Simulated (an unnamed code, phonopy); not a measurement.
Computed results, one entry a study.

```json
{"subject": "Grüneisen parameters and expansion of Mg3Sb2 (P-3m1)", "lattice_ang": [[4.4986, 0.0, 0.0], [-2.2493, 3.8959, -0.0], [0.0, -0.0, 7.1158]], "atoms": [["Mg", 0.3333, 0.6667, 0.6323], ["Mg", 0.6667, 0.3333, 0.3677], ["Mg", 1.0, 1.0, 0.0], ["Sb", 0.3333, 0.6667, 0.2246], ["Sb", 0.6667, 0.3333, 0.7754]], "method": "DFT LDA, scalar-relativistic, plane waves, PAW; PAW set soft_1", "program": "unnamed code and phonopy 4.10.0", "settings_of_one_run": "cutoff 420 eV, 10×10×6 k-mesh, Gaussian occupations, smearing width 0.01 eV, search for lower states off, 2×2×1 q-mesh, PAW set soft 1", "cost": "14 runs, 15 min in all on 8 threads of Arm Neoverse V1, shared host (the runs of this entry)", "notes": "The database entry behind the starting cell differs from later determinations by our own check (about 0.5 % long). The program’s warnings: eigensolver not converged and phonon interpolation lacks dipole term. The gap is near zero in part of this series and the runs use smearing, so partly filled states at the band edge can make or hide a soft mode on these k-meshes; denser meshes were not tried.", "results": {"volume_expansion_coefficient_at_300_k": "59.62 1e-6/K", "isothermal_bulk_modulus_at_300_k": "42.29 GPa", "c_p_at_300_k": "24.41 J/mol-atom/K", "grueneisen_parameter_at_300_k": "1.627", "mean_mode_grueneisen_parameter_at_300_k": "1.53"}}
```

[Logs are printed without paths, hosts, clocks, repeated set-up lines and the standing remarks that a program may print on its own settings, such as how far it seeks lower states.]

[Hosts, paths, dates, database ids (printed as entryN), source tags and the programs' standing remarks are cut or masked in the printed files.]

[A step with changed settings may run another functional than the one named; its input shows which.]
